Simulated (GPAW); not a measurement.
# SnSe2: what the settings do to the optical spectrum

How far do the settings move the optical read-outs of SnSe2?

Calculated with GPAW 26.7.0; DFT, LDA, plane-wave PAW (GPAW data sets), scalar-relativistic, RPA, optical limit.

### Step 1. Set-up

The structure is trigonal, space group P-3m1 (No. 164). Conventional cell: a = 3.811 Å, b = 3.811 Å, c = 6.136 Å, α = 90.00°, β = 90.00°, γ = 120.00°. Nearest to Sn lie 6 Se at 2.68 Å. Nearest to Se lie 3 Sn at 2.68 Å. Farther neighbours and most contacts between anions are not listed.

As a file:

```
Sn Se
1.0
     3.81100    0.00000    0.00000
    -1.90550    3.30042    0.00000
     0.00000    0.00000    6.13600
Sn Se
1 2
Cartesian
  0.0000 0.0000 0.0000
  1.9055 1.1001 4.6081
  0.0000 2.2003 1.5279
```

### Step 2. Ground state

The self-consistent density comes first; it also tells whether there is a gap, which decides the occupations and the need for a Drude term.

This step: DFT, LDA, plane-wave PAW (GPAW data sets), scalar-relativistic, ground state (GPAW 26.7.0).

Contents of gs.py:

```python
from ase import Atoms
from ase.dft.bandgap import bandgap
from gpaw import GPAW, PW, FermiDirac

atoms = Atoms(['Sn', 'Se', 'Se'],
              cell=[[3.810999999987, 0.000000000000, 0.000000000000],
                    [-1.905499999994, 3.300422813811, 0.000000000000],
                    [0.000000000000, 0.000000000000, 6.136000000000]],
              scaled_positions=[[0.000000000000, 0.000000000000, 0.000000000000],
                                [0.666666666667, 0.333333333333, 0.751000000000],
                                [0.333333333333, 0.666666666667, 0.249000000000]],
              pbc=[True, True, True])
atoms.calc = GPAW(mode=PW(450), xc='LDA', kpts={'size': (9, 9, 4), 'gamma': True},
                  occupations=FermiDirac(0.05), maxiter=150, txt='gs.txt')
print('energy (eV)', atoms.get_potential_energy())
print('Fermi level (eV)', atoms.calc.get_fermi_level())
print('valence electrons', atoms.calc.get_number_of_electrons())
print('gap (eV)', bandgap(atoms.calc, output=None)[0])
print('direct gap (eV)', bandgap(atoms.calc, direct=True, output=None)[0])
atoms.calc.write('gs.gpw')
```

Run with:

```
$ OMP_NUM_THREADS=1 python gs.py
```

Numbers of over 12 decimals in the logs are rounded to 6 here.

What it wrote:

```text
__  _  _
 | _ |_)|_||  |
 |__||  | ||/\| - 26.7.0

Versions:
  Python: 3.12.14
  ASE:    3.29.0
  Numpy:  2.5.5
  Scipy:  1.18.1
  Libxc:  7.0.0

Input parameters:
  mode=PW(ecut=450.000000),
  kpts=MonkhorstPack(size=(9, 9, 4), gamma=True),
  maxiter=150,
  occupations=Occupations(name='fermi-dirac', width=0.05, fixmagmom=False),
  xc=XC(name='LDA')

Diagonalizing LCAO Hamiltonian
Converting LCAO to pw mode

[...]
|         15 |         9.385 |     0.000 |
|         16 |         9.385 |     0.000 |

Gap: 0.639 eV
Transition (v -> c):
  (s=0, k=7, n=12, [0.22, -0.11, 0.00]) -> (s=0, k=32, n=13, [0.44, 0.00, -0.25])
Direct/indirect transitions are different
Direct gap: 0.880 eV
Transition at: (s=0, k=0, n=12, [0.00, 0.00, 0.00])

--- standard output ---
energy (eV) -13.952031
Fermi level (eV) 5.209138
valence electrons 26.0
gap (eV) 0.639127
direct gap (eV) 0.880232
[key lines of the parts left out:]
Converged in 10 steps
Free energy:     -13.952069
dipole moment: (-6.404617, -11.093121, -20.623840)  # |e|*Ang
```

Elapsed: 18 s, on 1 thread of Arm Neoverse V1, shared host; peak memory 0.17 GiB.

This step gave:

* energy: -13.95 eV
* Fermi energy: 5.209 eV
* gap on the k-mesh: 0.6391 eV
* direct gap on the mesh: 0.8802 eV
* electrons: 26

There is a gap, 0.64 eV on this mesh (points off the mesh can give less), so no carriers' term is needed.

### Step 3. Bands for the response

At the fixed density, many empty bands are solved on the mesh of the response, since the spectrum sums over them.

This step: DFT, LDA, plane-wave PAW (GPAW data sets), scalar-relativistic, bands at fixed density (GPAW 26.7.0).

Contents of nscf.py:

```python
from ase.dft.bandgap import bandgap
from gpaw import GPAW, FermiDirac

calc = GPAW('gs.gpw').fixed_density(kpts={'size': (12, 12, 12), 'gamma': True}, nbands=57, convergence={'bands': 51},
                                    occupations=FermiDirac(0.001), txt='nscf.txt')
print('gap (eV)', bandgap(calc, output=None)[0])
print('direct gap (eV)', bandgap(calc, direct=True, output=None)[0])
print('top band over the Fermi level (eV)', min(calc.get_eigenvalues(kpt=k)[50] for k in range(len(calc.get_ibz_k_points()))) - calc.get_fermi_level())
calc.write('full.gpw', mode='all')
```

Run with:

```
$ OMP_NUM_THREADS=1 python nscf.py
```

What it wrote:

```text
Diagonalizing LCAO Hamiltonian
Converting LCAO to pw mode
convergence criteria:
- Maximum integral of absolute [eigenst]ate change: 4e-08 eV^2 / valence electron
maximum number of iterations: 150

SCF iterations
|iter     |      energy | eigst |  dens |
|iter:   1||             | +3.62 |       |
|iter:   2||             | +2.33 |       |
|iter:   3||             | +1.34 |       |
[...]
|iter:  12||             | -6.42 |       |
|iter:  13||             | -7.04 |       |
|iter:  14||             | -7.54c|       |
SCF steps: 14
  __  _  _
 | _ |_)|_||  |
 |__||  | ||/\| - 26.7.0

Versions:
  Python: 3.12.14
  ASE:    3.29.0
  Numpy:  2.5.5
  Scipy:  1.18.1
  Libxc:  7.0.0

Input parameters:
  mode=PW(ecut=450.000000),
  convergence={'bands': 51},
  gpts=array([20, 20, 32]),
  kpts=MonkhorstPack(size=(12, 12, 12), gamma=True),
  maxiter=150,
  nbands=57,
  occupations=Occupations(name='fermi-dirac', width=0.001, fixmagmom=False),
  parallel={},
  xc=XC(name='LDA')

--- standard output ---
gap (eV) 0.580630
direct gap (eV) 0.880232
top band over the Fermi level (eV) 29.072281
```

The job ended after 6 min (1 thread; peak memory 0.52 GiB).

Read-outs, printed or worked out from the files:

```
gap on the k-mesh : 0.5806 eV
```

### Step 4. Dielectric function, RPA

Transitions between filled and empty bands, summed over the zone, give the optical response, so mesh, band count and broadening shape it.

The induced potential is part of this response.

This step: DFT, LDA, plane-wave PAW (GPAW data sets), scalar-relativistic, RPA, optical limit (GPAW 26.7.0).

Contents of df.py:

```python
from gpaw.response.df import DielectricFunction

df = DielectricFunction('full.gpw', frequencies={'type': 'nonlinear', 'domega0': 0.03, 'omega2': 8},
                        ecut=80,
                        eta=0.1,
                        nbands=51,
                        txt='df.txt')
for direction in ['x', 'z']:
    df.get_dielectric_function(xc='RPA', direction=direction, filename=f'df_{direction}.csv')
```

Run with:

```
$ OMP_NUM_THREADS=1 python df.py
```

What it wrote:

```text
Using integrator: PointIntegrator
NonLinearFrequencyDescriptor(from 0.000 to 54.352 eV, 476 points)
Nonperiodic BCs:  [False False False]
Using integrator: PointIntegrator
NonLinearFrequencyDescriptor(from 0.000 to 54.352 eV, 476 points)
Nonperiodic BCs:  [False False False]

Calculating chi0 body with:
    Ground state adapter containing:
    Number of spins: 1
    Number of kpoints: 1728
    Number of irreducible kpoints: 193
    Number of completely occupied states: 13
    Number of partially occupied states: 13

    Linear response parametrization:
    q_c: [0.0, 0.0, 0.0]
[...]
Calculating chi0 optical extensions with:
    Ground state adapter containing:
    Number of spins: 1
    Number of kpoints: 1728
    Number of irreducible kpoints: 193
    Number of completely occupied states: 13
    Number of partially occupied states: 13

    Linear response parametrization:
    Number of frequency points: 476
    Planewave cutoff: 80.0
    Number of bands: 51
    Number of planewaves: 135
    Broadening (eta): 0.1
Integrating chi0 head and wings.

Symmetries of q_c:
    Direct symmetries (Uq -> q): 12
    Indirect symmetries (TUq -> q): 0
In total 12 allowed symmetries.

193 groups of equivalent kpoints. 88.831019% reduction.

Integral kind: spectral function wings
```

The job ended after 56 s (1 thread; peak memory 0.65 GiB).

Numbers from this step:

* electronic dielectric constant ε∞, mean over x, y and z (by symmetry where fewer were run): 10.68
* centre of weight of the strongest loss peak in the window: 17.41 eV

The Im ε has structure finer than the step of the table below, so its rows give means over 1 eV, whole bins alone (the curve runs from 0 to 28.9 eV). Peaks (eV: height): E ∥ x 4.1: 16.9, 4.8: 15.7; E ∥ z 1.5: 11.1, 5.2: 6.83, 9.0: 6.08.

Sum at mesh points, not converged in k; values under the direct gap are tails of Lorentzian lines. Table of Im ε by photon energy; means over each step:

| photon energy (eV) | E ∥ x | E ∥ z |
| --- | --- | --- |
| 1 | 1.28 | 2.42 |
| 2 | 5.58 | 8.05 |
| 3 | 9.03 | 2.39 |
| 4 | 13.4 | 2.43 |
| 5 | 12.1 | 5.77 |
| 6 | 7.91 | 5.34 |
| 7 | 4.65 | 4.58 |
| 8 | 2.94 | 3.48 |
| 9 | 3.01 | 5.54 |
| 10 | 2.09 | 4.67 |
| 11 | 1.52 | 3.56 |
| 12 | 1.08 | 2.13 |
| 13 | 0.848 | 1.25 |
| 14 | 0.808 | 0.928 |
| 15 | 0.653 | 0.744 |
| 16 | 0.487 | 0.569 |
| 17 | 0.352 | 0.467 |
| 18 | 0.311 | 0.368 |
| 19 | 0.320 | 0.289 |
| 20 | 0.272 | 0.240 |
| 21 | 0.261 | 0.214 |
| 22 | 0.231 | 0.186 |
| 23 | 0.207 | 0.189 |
| 24 | 0.198 | 0.206 |
| 25 | 0.229 | 0.269 |
| 26 | 0.277 | 0.293 |
| 27 | 0.299 | 0.321 |
| 28 | 0.224 | 0.262 |

### Step 5. Fewer bands

Against step 4, at the same geometry, the band count changes.

How many empty bands does the window need?

Edit df.py of step 4 so:

```diff
@@ -5,5 +5,5 @@
                         eta=0.1,
-                        nbands=51,
+                        nbands=25,
                         txt='df.txt')
-for direction in ['x', 'z']:
+for direction in ['x']:
     df.get_dielectric_function(xc='RPA', direction=direction, filename=f'df_{direction}.csv')
```

Run with:

```
$ OMP_NUM_THREADS=1 python df.py
```

What it wrote:

```text
Using integrator: PointIntegrator
NonLinearFrequencyDescriptor(from 0.000 to 37.002 eV, 424 points)
Nonperiodic BCs:  [False False False]
Using integrator: PointIntegrator
NonLinearFrequencyDescriptor(from 0.000 to 37.002 eV, 424 points)
Nonperiodic BCs:  [False False False]

Calculating chi0 body with:
    Ground state adapter containing:
    Number of spins: 1
    Number of kpoints: 1728
    Number of irreducible kpoints: 193
    Number of completely occupied states: 13
    Number of partially occupied states: 13

    Linear response parametrization:
    q_c: [0.0, 0.0, 0.0]
[...]
Calculating chi0 optical extensions with:
    Ground state adapter containing:
    Number of spins: 1
    Number of kpoints: 1728
    Number of irreducible kpoints: 193
    Number of completely occupied states: 13
    Number of partially occupied states: 13

    Linear response parametrization:
    Number of frequency points: 424
    Planewave cutoff: 80.0
    Number of bands: 25
    Number of planewaves: 135
    Broadening (eta): 0.1
Integrating chi0 head and wings.

Symmetries of q_c:
    Direct symmetries (Uq -> q): 12
    Indirect symmetries (TUq -> q): 0
In total 12 allowed symmetries.

193 groups of equivalent kpoints. 88.831019% reduction.

Integral kind: spectral function wings
```

Run time: 29 s. Hardware: 1 thread; peak memory 0.6 GiB.

Numbers from this step:

- electronic dielectric constant ε∞ along x: 11.27

The runs together. Im ε against photon energy; read off at these points:

| photon energy (eV) | base run | fewer bands |
| --- | --- | --- |
| 0.0 | 0 | 0 |
| 1.0 | 0.664 | 0.661 |
| 2.0 | 5.24 | 5.20 |
| 3.0 | 7.65 | 7.54 |
| 3.4 | 13.5 | 13.2 |
| 4.0 | 15.1 | 14.8 |
| 4.8 | 15.6 | 15.3 |
| 5.0 | 12.7 | 12.5 |
| 6.0 | 8.15 | 8.11 |
| 7.0 | 4.58 | 4.76 |
| 8.0 | 2.71 | 2.72 |
| 9.0 | 3.03 | 3.09 |
| 10.0 | 2.21 | 2.35 |
| 11.0 | 1.52 | - |
| 12.0 | 0.988 | - |
| 13.0 | 0.863 | - |
| 14.0 | 0.831 | - |
| 15.0 | 0.660 | - |
| 16.0 | 0.486 | - |
| 17.0 | 0.358 | - |
| 18.0 | 0.318 | - |
| 19.0 | 0.344 | - |
| 20.0 | 0.280 | - |
| 21.0 | 0.279 | - |
| 22.0 | 0.230 | - |
| 23.0 | 0.212 | - |
| 24.0 | 0.195 | - |
| 25.0 | 0.228 | - |
| 26.0 | 0.273 | - |
| 27.0 | 0.304 | - |
| 28.0 | 0.232 | - |

ε∞ along x goes from 11.4 to 11.3, at about the same cost with the bands' step included (this step alone took 29 s, against 56 s). The two runs hold different numbers of directions, so their times don't compare closely.

### Step 6. One more variant

In this try the input is made faulty on purpose, to show what that does.

Edit df.py of step 5 so:

```diff
@@ -5,3 +5,3 @@
                         eta=0.1,
-                        nbands=25,
+                        nbands=14,
                         txt='df.txt')
```

Run with:

```
$ OMP_NUM_THREADS=1 python df.py
```

What it wrote:

```text
Using integrator: PointIntegrator
NonLinearFrequencyDescriptor(from 0.000 to 23.742 eV, 356 points)
Nonperiodic BCs:  [False False False]
Using integrator: PointIntegrator
NonLinearFrequencyDescriptor(from 0.000 to 23.742 eV, 356 points)
Nonperiodic BCs:  [False False False]

Calculating chi0 body with:
    Ground state adapter containing:
    Number of spins: 1
    Number of kpoints: 1728
    Number of irreducible kpoints: 193
    Number of completely occupied states: 13
    Number of partially occupied states: 13

    Linear response parametrization:
    q_c: [0.0, 0.0, 0.0]
    Number of frequency points: 356
    Planewave cutoff: 80.0
    Number of bands: 14
    Number of planewaves: 135
    Broadening (eta): 0.1

Integrating chi0 body.

Symmetries of q_c:
    Direct symmetries (Uq -> q): 12
    Indirect symmetries (TUq -> q): 0
In total 12 allowed symmetries.

193 groups of equivalent kpoints. 88.831019% reduction.

Integral kind: spectral function

Calculating chi0 optical extensions with:
    Ground state adapter containing:
    Number of spins: 1
    Number of kpoints: 1728
    Number of irreducible kpoints: 193
    Number of completely occupied states: 13
    Number of partially occupied states: 13

    Linear response parametrization:
    Number of frequency points: 356
    Planewave cutoff: 80.0
    Number of bands: 14
    Number of planewaves: 135
    Broadening (eta): 0.1
Integrating chi0 head and wings.

Symmetries of q_c:
    Direct symmetries (Uq -> q): 12
    Indirect symmetries (TUq -> q): 0
In total 12 allowed symmetries.

193 groups of equivalent kpoints. 88.831019% reduction.

Integral kind: spectral function wings
```

Run time: 15 s. Hardware: 1 thread; peak memory 0.54 GiB.

The run finished. A setting was moved off its sound value on purpose, so it serves as a test and not as the result.

The fault put into the input: too few bands in the response.

The base run's input doesn't have this fault.

ε∞ along x goes from 11.4 to 7.05 and another loss peak is now the strongest, at 9.11 eV against 17.4 eV before, at about the same cost with the bands' step included (this step alone took 15 s, against 56 s).

The runs together. The Im ε by photon energy; read off at these points:

| photon energy (eV) | sound run | this run |
| --- | --- | --- |
| 0.0 | 0 | 0 |
| 1.0 | 0.664 | 0.628 |
| 2.0 | 5.24 | 5.17 |
| 3.0 | 7.65 | 6.34 |
| 3.3 | 12.6 | 10.4 |
| 3.4 | 13.5 | 10.4 |
| 4.0 | 15.1 | 8.70 |
| 4.8 | 15.6 | 2.81 |
| 5.0 | 12.7 | 2.60 |
| 6.0 | 8.15 | 2.47 |
| 7.0 | 4.58 | 0.185 |
| 8.0 | 2.71 | 0.152 |
| 9.0 | 3.03 | 0.0508 |
| 10.0 | 2.21 | 0.0212 |
| 11.0 | 1.52 | 0.0146 |
| 12.0 | 0.988 | 0.0121 |
| 13.0 | 0.863 | 0.0396 |
| 14.0 | 0.831 | 0.124 |
| 15.0 | 0.660 | 0.0809 |
| 16.0 | 0.486 | 0.0724 |
| 17.0 | 0.358 | 0.00557 |
| 18.0 | 0.318 | 0.00343 |
| 19.0 | 0.344 | 0.00262 |
| 20.0 | 0.280 | 0.00216 |
| 21.0 | 0.279 | 0.00196 |
| 22.0 | 0.230 | 0.00565 |
| 23.0 | 0.212 | 0.0201 |
| 24.0 | 0.195 | - |
| 25.0 | 0.228 | - |
| 26.0 | 0.273 | - |
| 27.0 | 0.304 | - |
| 28.0 | 0.232 | - |

(Part 1 of 2 ends here.)

[Machine, clock and banner lines and Python warnings are left out of the logs.]

[Logs are printed without paths, hosts, clocks, repeated set-up lines and the standing remarks that a program may print on its own settings, such as how far it seeks lower states.]

[Hosts, paths, dates, database ids (printed as entryN), source tags and the programs' standing remarks are cut or masked in the printed files.]
